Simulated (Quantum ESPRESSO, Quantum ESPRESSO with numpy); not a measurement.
# NaI: Seebeck coefficient, 600 K against p-type doping, fitted and tested on a withheld row

System: NaI, 1 Na and 1 I in the cell, space group Fm-3m. Cell as run: a = 4.577, b = 4.577, c = 4.577 Å, angles 60.0, 60.0, 60.0°, 2 atoms. From the study “Band extrema and thermoelectric coefficients of NaI”.

Method: DFT PBEsol, scalar-relativistic, plane waves, PseudoDojo norm-conserving pseudopotentials (Quantum ESPRESSO 7.5). Settings shared by all rows: cutoff 88 Ry. The valence top is 3-fold degenerate, so holes have several branches whose masses depend on direction. Spin–orbit coupling, left out here, would split a branch off, which lowers the hole density of states and the p-type Seebeck coefficient. Semilocal functionals usually give gaps that are too small, and light masses that are too light along with them. Spin–orbit coupling is left out, which can shift and split bands of the heavier elements.

Mean of the diagonal.

Results; the value marked ? is withheld:

```tsv
p-type doping (cm⁻³)	Seebeck coefficient, 600 K (μV/K)
1.000e17	996.0
1.000e18	797.6
3.000e18	?
1.000e19	599.3
3.000e19	504.8
1.000e20	401.8
3.000e20	309.1
1.000e21	212.3
```

**Question.** Fit the rows given and predict the Seebeck coefficient, 600 K at p-type doping = 3.000e18 cm⁻³.

**Law.** For a non-degenerate semiconductor the Seebeck coefficient moves by (k/e) ln 10 = 198 μV/K for each decade of carriers, a straight line in log10 n. Only rows with |S| over 200 μV/K (a picked bound, near the onset of degeneracy) and past any maximum of |S| are used. In symbols, S = c0 + c1 log10 n, with Seebeck coefficient, 600 K in μV/K.

**Fit.** Least squares on 7 rows: the means are 19.2791 for log10 n and 545.843 for the value; the sums about the means are Sxx = 11.8636 and Sxy = -2332.45. So c1 = Sxy/Sxx = -196.605 and c0 = 545.843 − c1 × 19.2791 = 4336.22.

```tsv
p-type doping (cm⁻³)	log10 n	computed	fit	computed − fit
1.000e17	17	996.0	993.94	2.06
1.000e18	18	797.6	797.33	0.27
1.000e19	19	599.3	600.73	-1.43
3.000e19	19.477	504.8	506.94	-2.14
1.000e20	20	401.8	404.12	-2.32
3.000e20	20.477	309.1	310.34	-1.24
1.000e21	21	212.3	207.52	4.78
```

The slope is -197 μV/K a decade, 99 % of the non-degenerate 198.

**Prediction.** At p-type doping = 3.000e18 cm⁻³, log10 n = 18.477, so the law predicts 703.55 μV/K. The computed value is 702.9 μV/K, 0.65 below the prediction (0.1 % of it). The row lies between fitted rows, so this is an interpolation. The miss is smaller than the rms residual of the fit, 2.41.

Measured cost of this study's runs, whether or not they are used above (Quantum ESPRESSO's pw.x, PBEsol, NaI, 2 atoms, cutoff 88 Ry), all on 4 MPI ranks of Arm Neoverse V1, shared host:

| run | k-mesh | dense mesh | runs | wall time |
| --- | --- | --- | --- | --- |
| SCF | 6×6×6 | – | 2 | 5.8 to 8.1 s each |
| states at fixed density | 18×18×18 | 18×18×18 | 1 | 60 s |
| bands at fixed density | – | – | 1 | 54 s |

Each time is that of one step. Some steps read the files of earlier runs, which need not all be listed here.

[Launcher and loader lines and one remark on files are left out of these logs.]

[Logs are printed without paths, hosts, clocks, repeated set-up lines and the standing remarks that a program may print on its own settings, such as how far it seeks lower states.]

[Hosts, paths, dates, database ids (printed as entryN), source tags and the programs' standing remarks are cut or masked in the printed files.]
